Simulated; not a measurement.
# Charge state +1 of Ag_Si in SiC (P6_3mc), part 2 of 2

One charge state (+1) of a substitutional impurity in SiC (P6_3mc), run in a cell of 108 host atoms with 1 Si taken out and 1 Ag put in.

Plane-wave PAW DFT, r2SCAN; relaxation and single points of a defect supercell at fixed charge in a uniform background.

So far: The starting structure; Relaxation, r2SCAN.

**3. Single point**

Level of this step: plane-wave PAW DFT, r2SCAN; single point of a charged defect supercell on the structure relaxed with r2SCAN; PAW set soft_1.

Defect states can disperse in a cell of this size, so the energy is taken again at a 2×2×2 shifted mesh, on the relaxed structure. This run also reports how far each state near the gap is spread.

The sampling is now a 2×2×2 shifted mesh.

File qp1.point/input.yaml:

```yaml
crystal:
  checkpoint: "../qp1.relax.run"
  host: checkpoint
total_charge: 1
basis:
  ecutwfc: 500
  xc_grid: 2
hamiltonian:
  xc: r2scan
  pseudopotentials: { kind: paw, paw: { folder: soft_1 } }
kpoints:
  mp_grid: { grid: [2, 2, 2], shift: [0.5, 0.5, 0.5] }
scf:
  occupations: { method: fermi_dirac, width: 0.01 }
  max_iter: 80
output:
  forces: true
  eigenvalues: true
  charged_corrections:
    epsilon: [7.09, 7.09, 7.35]
    static_epsilon: [10.43, 10.43, 10.95]
    defect_position: [0.666667, 0.666667, 0.499722]
  eigenstates: { localisation: true }
  populations: true
  band_densities: [{ bands: [v1, v1] }, { bands: [c1, c1] }]
  write_density: true
  write_potential: true
  volumetric_format: npy
checkpoint:
  read: "../qp1.relax.run"
  write: "../qp1.point.run"
  compress: false
  write_wavefunctions: false
  write_every: 100000
```

The run is started by

```sh
$ dft run input.yaml --threads 8 --pin off --max-ram 15073MiB --backend cpu --events-out ev --progress --plain --runs-dir out
```

Numbers of over 12 decimals in the logs are rounded to 6 here.

What it wrote:

```text
[...]
crystal.checkpoint: the structure is that of <dir>, a `relax` run, at its step 8: its result, under r2scan at a charge of 1 e; 108 atoms read, 0 with a starting moment; crystal.structure_sha256 for this input is
[...]
Crystal: 108 atoms, lattice volume = 1116.095 Å³
Basis set: ecut = 500 eV, 28399 PW (Γ), exchange–correlation on 144×144×240 points (8 copies of the dense FFT grid, shifted against one another)
Bands: 331, of which v1, the nominal top of the filled ones, is band 223 counted from 1 (222 counted from 0)
Symmetry: 1 space group operations
[...]
k-points: 4 of 8 (time reversal used)
[...]
Stability of the state it starts from, as read at its close in the unpolarized treatment: not read negative (Ritz values of 1 − χ₀K, real part plus size of imaginary part, from 1.0 to 1.3, by its mixing steps under no symmetry)
[...]
SCF iter  10: F=-55099.821531 eV  HF=-55099.821532 eV  |F-HF|=2.04e-8  |Δ(HF+E_count)|=   2.17e-9  Δρ=1.98e-6  dr2=4.61e-8  dr2_τ=3.20e-9  ethr=2.24e-11  ⟨swp⟩=16.0  Hψ=10981  notcnv=0
SCF 1 converged in 10 iterations: F = -55099.821531 eV  dr2 = 4.61e-8
[...]
SCF converged after 10 iterations
Free energy (F): -55099.821531 eV
[...]
Internal energy: -55099.821306 eV  (E = F + TS)
E sigma→0 (E₀):  -55099.821419 eV
Entropy (-TS):   -0.000225 eV (-0.002 meV/atom)
Fermi energy:    9.982103 eV
[...]
--- Forces (eV/Å), atoms counted from 1 ---
  atom   1  Si     0.05551417    -0.02146981     0.07939024
  atom   2  Si    -0.02988392     0.03166969    -0.03640279
  [... 26 atoms left out ...]
  atom  29  Si     0.23645500    -0.04465630    -0.06715789
  [... 21 atoms left out ...]
  atom  51  Si    -0.00116248    -0.10844083     0.10484504
  [... 7 atoms left out ...]
  atom  59  C      0.51059150     0.08218782     0.56612470
  [... 5 atoms left out ...]
  atom  65  Si     0.07453031     0.21154691     0.05677588
  [... 5 atoms left out ...]
  atom  71  C     -0.12723062    -0.04983942     0.06718874
  [... 5 atoms left out ...]
  atom  77  Si    -0.09920461    -0.16619658    -0.00410395
  [... 11 atoms left out ...]
  atom  89  Si     0.15704268    -0.10034391    -0.08574605
  [... 11 atoms left out ...]
  atom 101  Ag    -0.15924662     0.08873470    -0.02151546
  [... 2 atoms left out ...]
  atom 104  C      0.00917700     0.20020007    -0.24251687
  [... 2 atoms left out ...]
  atom 107  C      0.30948578    -0.56060254     0.33750123
  [... 1 atom left out ...]
  max |Σ_I F_I| component: 4.07e-2 eV/Å
[...]
F Makov-Payne    = n/a  (the rows are of the electrons' constant alone; dft place-levels tells what screens the charge)
[...]
--- Band table (eV) ---
[...]
[... further k-points left out ...]
--- Löwdin populations: 108 sites ---
  site symbol       q [e]
     0     Si      2.9248
     1     Si      2.9257
  [... 26 atoms left out ...]
    28     Si      2.9598
  [... 21 atoms left out ...]
    50     Si      2.9644
  [... 7 atoms left out ...]
    58      C      4.8975
  [... 5 atoms left out ...]
    64     Si      2.9522
  [... 5 atoms left out ...]
    70      C      4.8564
  [... 5 atoms left out ...]
    76     Si      2.9489
  [... 11 atoms left out ...]
    88     Si      2.9552
  [... 11 atoms left out ...]
   100     Ag     17.9842
  [... 2 atoms left out ...]
   103      C      4.8851
  [... 2 atoms left out ...]
   106      C      4.9087
  [... 1 atom left out ...]
  spilling = 0.009902 (of n_electrons = 446.000000)
--- Band densities, each state counted as filled ---
  window                                       electrons  max residual (eV)  cut levels
  bands: [v1, v1]                               2.000000             2.5e-9           0
  bands: [c1, c1]                               2.000000             3.3e-4           0
```

Elapsed: 1.8 min, on 8 threads of Arm Neoverse V2, shared host; peak memory 8.3 GiB; 14 min of CPU time.

The column dr2 measures how far the density is from self-consistency, as an energy; F and HF (Harris–Foulkes) agree once it is small.

Under r2SCAN at a 2×2×2 shifted mesh the largest force component on this structure is 0.62 eV/Å, so it isn't at rest in these settings.

States next to the filling edge at the first k-point, on the run's own zero (eigenstates.tsv). The participation number counts the atoms that a state is spread over, of 108; bands count from 0.

| spin | band | energy (eV) | occupation | participation | largest share on | share |
| --- | --- | --- | --- | --- | --- | --- |
| both | 217 | 8.845 | 2.00 | 70.1 | C70 | 0.04 |
| both | 218 | 8.956 | 2.00 | 71.7 | C7 | 0.03 |
| both | 219 | 9.015 | 2.00 | 69.7 | C94 | 0.03 |
| both | 220 | 9.108 | 2.00 | 66.6 | C91 | 0.03 |
| both | 221 | 9.204 | 2.00 | 73.7 | C12 | 0.02 |
| both | 222 | 9.522 | 2.00 | 12.1 | C107 | 0.17 |
| both | 223 | 10.052 | 0.00 | 10.0 | C104 | 0.24 |
| both | 224 | 10.121 | 0.00 | 10.9 | C71 | 0.18 |
| both | 225 | 12.460 | 0.00 | 99.3 | Si64 | 0.02 |
| both | 226 | 12.525 | 0.00 | 96.2 | Si4 | 0.02 |
| both | 227 | 12.742 | 0.00 | 97.2 | Si3 | 0.02 |

Under r2SCAN at the first k-point of a 2×2×2 shifted mesh, the highest filled state is spread over 12 of 108 atoms, and the lowest empty one, 0.53 eV above it, is spread over 10 of 108 atoms.

Löwdin populations of the atoms near the centre, and their excess over far atoms of the same element, which can also hold differences between inequivalent host sites (the log counts sites from 0):

| atom | distance from the centre (Å) | electrons | excess |
| --- | --- | --- | --- |
| Ag101 | 0.03 | 17.984 | - |
| C104 | 2.10 | 4.885 | -0.087 |
| C59 | 2.12 | 4.898 | -0.075 |
| C107 | 2.13 | 4.909 | -0.064 |
| C71 | 2.13 | 4.856 | -0.116 |
| Si29 | 3.08 | 2.960 | 0.025 |
| Si89 | 3.09 | 2.955 | 0.020 |
| Si51 | 3.10 | 2.964 | 0.030 |

Smooth density of the highest filled band in the ac plane at fractional y = 0.667, through the centre, with atoms of Si and C and Ag within 0.45 Å of it.

Values in Å⁻³, 13 rows by 16 columns, each cell a mean:
```
0.00 0.00 0.00 0.00 0.00 0.00 0.00 0.00 0.00 0.00 0.00 0.00 0.00 0.00 0.00 0.00
0.00 0.00 0.00 0.00 0.00 0.00 0.00 0.00 0.00 0.00 0.00 0.00 0.00 0.00 0.00 0.00
0.00 0.00 0.00 0.00 0.00 0.00 0.00 0.00 0.00 0.00 0.00 0.00 0.00 0.00 0.00 0.00
0.00 0.00 0.00 0.00 0.00 0.00 0.00 0.00 0.00 0.00 0.00 0.00 0.00 0.00 0.00 0.00
0.00 0.00 0.00 0.00 0.00 0.00 0.00 0.00 0.00 0.00 0.00 0.00 0.00 0.00 0.00 0.00
0.00 0.00 0.00 0.00 0.00 0.00 0.00 0.01 0.01 0.01 0.03 0.02 0.01 0.01 0.00 0.00
0.00 0.00 0.00 0.00 0.00 0.00 0.00 0.01 0.01 0.04 0.14 0.12 0.03 0.01 0.01 0.00
0.00 0.00 0.00 0.00 0.00 0.00 0.00 0.00 0.00 0.02 0.06 0.05 0.01 0.00 0.00 0.00
0.00 0.00 0.00 0.00 0.00 0.00 0.00 0.00 0.00 0.02 0.08 0.06 0.01 0.00 0.00 0.00
0.00 0.00 0.00 0.00 0.00 0.00 0.00 0.00 0.00 0.00 0.01 0.01 0.00 0.00 0.00 0.00
0.00 0.00 0.00 0.00 0.00 0.00 0.00 0.00 0.00 0.00 0.00 0.00 0.00 0.00 0.00 0.00
0.00 0.00 0.00 0.00 0.00 0.00 0.00 0.00 0.00 0.00 0.00 0.00 0.00 0.00 0.00 0.00
0.00 0.00 0.00 0.00 0.00 0.00 0.00 0.00 0.00 0.00 0.00 0.00 0.00 0.00 0.00 0.00
```
Columns run along a (9.2 Å), rows up along c (15.1 Å). Atoms in or near the plane, at fractional coordinates: Si at (0.00, 0.50), Si at (0.00, 0.00), C at (0.00, 0.87), C at (0.00, 0.37), Si at (0.33, 0.50), Si at (0.33, 0.00), C at (0.33, 0.87), C at (0.33, 0.37), Ag at (0.67, 0.50), Si at (0.67, 0.00), C at (0.67, 0.87), C at (0.66, 0.36).

Smooth density of the lowest empty band in the ac plane at fractional y = 0.667, through the centre, with atoms of Si and C and Ag within 0.45 Å of it.

Ten steps, logarithmic in the rise over the least value, from '_' (0.00 Å⁻³) to '@' (0.26 Å⁻³), each cell a mean:
```
____________________________________________________
____________________________________________________
__________________________________..________________
__________________________________..________________
____________________________________________________
____________________________________________________
__________________________....______________________
____________________________________________________
____________________________..::::::::::..__________
____________________..____::--==++++++==--..____..__
__......__..::..__..____--======**####++----..__....
__..::..__::::::______::--==--==%%@@%%++----::______
______________________..::::----##@@%%++==--::______
....__________....______..::--==++****++==::..______
::....________::::..______..--**%%@@@@**--..______..
..______________..::..____..::==##@@%%++--..____..::
__________________________..--++##%%##++==::________
______________________________::------::..__________
________________________....______________....______
____________________________________________________
____________________________________________________
____________________________________________________
____________________________________________________
____________________________________________________
```
Columns run along a (9.2 Å), rows up along c (15.1 Å). Atoms in or near the plane, at fractional coordinates: Si at (0.00, 0.50), Si at (0.00, 0.00), C at (0.00, 0.87), C at (0.00, 0.37), Si at (0.33, 0.50), Si at (0.33, 0.00), C at (0.33, 0.87), C at (0.33, 0.37), Ag at (0.67, 0.50), Si at (0.67, 0.00), C at (0.67, 0.87), C at (0.66, 0.36).

Electrostatic potential energy in the ac plane at fractional y = 0.667, through the centre, with atoms of Si and C and Ag within 0.45 Å of it. With pseudopotentials it is smooth inside the atoms' cores, unlike the true potential.

Ten even steps from '_' (-26 eV) to '@' (13 eV), each cell a mean:
```
::..++%%@@@@**::::..::##@@@@%%++..::..--%%@@@@##--..
++##%%@@@@@@@@##++++##@@@@@@@@%%##++**%%@@@@@@@@%%**
__::##@@%%@@%%--____==%%%%%%@@##..__..**%%%%%%%%++__
..--####**##%%++....++%%##**####--..::**##****##**::
@@@@%%######%%@@@@@@@@%%####%%@@@@@@@@@@%%####%%@@@@
@@@@@@@@@@@@@@@@@@@@@@@@@@@@@@@@@@@@@@@@@@@@@@@@@@@@
@@@@@@%%%%%%@@@@@@@@@@@@%%%%%%@@@@@@@@@@@@%%%%@@@@@@
@@@@%%##**##%%@@@@@@@@%%##**##%%@@@@@@@@%%****%%@@@@
@@@@%%%%####%%@@@@@@@@%%####%%%%@@@@@@@@%%####%%@@@@
@@@@@@@@@@@@@@@@@@@@@@@@@@@@@@@@@@@@@@@@@@@@@@@@@@@@
==**%%@@@@@@%%**==++##%%@@@@@@##++====**%%@@@@%%##++
==..==%%@@%%++..--::..**%%@@%%--::++--::**@@@@##::::
::..++%%@@%%**..::..::##@@@@%%==::--::--##@@@@##--..
++##%%@@@@@@%%##++++%%@@@@@@@@%%##****%%@@@@@@@@%%**
__::##@@%%@@%%--____==%%@@%%@@%%--..::##@@@@@@%%++__
..==####**####==....++%%##**##**..____++%%######**::
@@@@%%######%%@@@@@@@@%%####%%%%%%##%%%%%%####%%@@@@
@@@@@@@@@@@@@@@@@@@@@@@@@@@@@@@@@@@@@@@@@@@@@@@@@@@@
@@@@@@%%%%%%@@@@@@@@@@@@%%%%%%@@@@@@@@@@@@%%%%@@@@@@
@@@@%%##**##%%@@@@@@@@%%##**##%%@@@@@@@@##****%%@@@@
@@@@%%######%%@@@@@@@@%%####%%%%@@@@@@@@%%####%%@@@@
@@@@@@@@@@@@@@@@@@@@@@@@@@@@@@@@@@@@@@@@@@@@@@@@@@@@
==**%%@@@@@@%%**====##%%@@@@@@%%++==++##@@@@@@%%##++
==..==%%@@%%++..----..**%%@@%%==..==::::##%%%%##::::
```
Columns run along a (9.2 Å; values clipped at the 3rd and 97th percentile), rows up along c (15.1 Å). Atoms in or near the plane, at fractional coordinates: Si at (0.00, 0.50), Si at (0.00, 0.00), C at (0.00, 0.87), C at (0.00, 0.37), Si at (0.33, 0.50), Si at (0.33, 0.00), C at (0.33, 0.87), C at (0.33, 0.37), Ag at (0.67, 0.50), Si at (0.67, 0.00), C at (0.67, 0.87), C at (0.66, 0.36).

From the caveats of place-levels on the r2SCAN run of this state at a 2×2×2 shifted mesh, each cut to its opening words:

- charge +1: it parts from the run at its places by a charge that spreads by about 1.7 Å along one vector (1.4 Å or more is wide), by its potential at epsilon [7.09, 7.09, [...]
- charge +1: the host's ions (past the first shell or, of a walk that freed a part, those that it held) aren't shown at rest: they stand up to 0.063 Å off their sites, 1.50 [...]

**4. Outcome**

| Property | Result |
| --- | --- |
| charge | +1 |
| total moment | none, the run has no spin polarisation |
| energy over the lowest state of this charge, uncorrected | 0.09 eV |
| energy gained in the first finished relaxation of this state as set up | 5.53 eV, from the randomly displaced start |
| largest displacement from the ideal sites | 0.25 Å |
| neighbours of Ag101 | C 2.10, C 2.11, C 2.12, C 2.14, Si 3.05, Si 3.07, Si 3.07, Si 3.09, Si 3.11, Si 3.12, Si 3.13, Si 3.13, Si 3.13, Si 3.13 Å |
| correction by place-levels, image charge and alignment (r2SCAN) | 0.27 eV |
| move of Ag101 off its site | 0.04 Å |
| highest filled state at the first k-point | spread over 12 of 108 atoms |
| lowest empty state at the first k-point | 0.53 eV above it, spread over 10 of 108 atoms |

In words: At charge +1 the cell relaxes by 5.53 eV from its start (a figure that depends in part on that start) in its first finished relaxation; after the last one (r2SCAN) atoms stand up to 0.25 Å from the ideal sites; at the first k-point the highest filled state is spread over 12 of 108 atoms and the lowest empty one lies 0.53 eV above it. place-levels (r2SCAN) holds charge +1 at 2 μB (lowest) and 0 μB (0.09 eV over the lowest), and puts (+1/0) at 0.32 eV above the valence top, with a gap of 2.37 eV. Another run of this charge, with another spin or start, lies 0.09 eV lower under r2SCAN at a 2×2×2 shifted mesh, a margin that sampling or further relaxation can turn. The energy fell by 5.533 eV from the randomly displaced start; against the sites as typed, C107 ends farthest off, by 0.25 Å, once the mean shift is taken out. What this leaves open: r2SCAN makes the gap too small and tends to spread out bound carriers; spin–orbit coupling, which can matter with heavy atoms, is left out; force components of up to 0.62 eV/Å remain in a run at the final settings.

[Logs are printed without paths, hosts, clocks, repeated set-up lines and the standing remarks that a program may print on its own settings, such as how far it seeks lower states.]

[Hosts, paths, dates, database ids (printed as entryN), source tags and the programs' standing remarks are cut or masked in the printed files.]

[A defect's name tells the site on which it was built; relaxed atoms can leave that site.]

[For some hosts the program warned that the k-mesh of the response run may be too coarse for force constants and the static dielectric constant; such warnings are not shown here.]
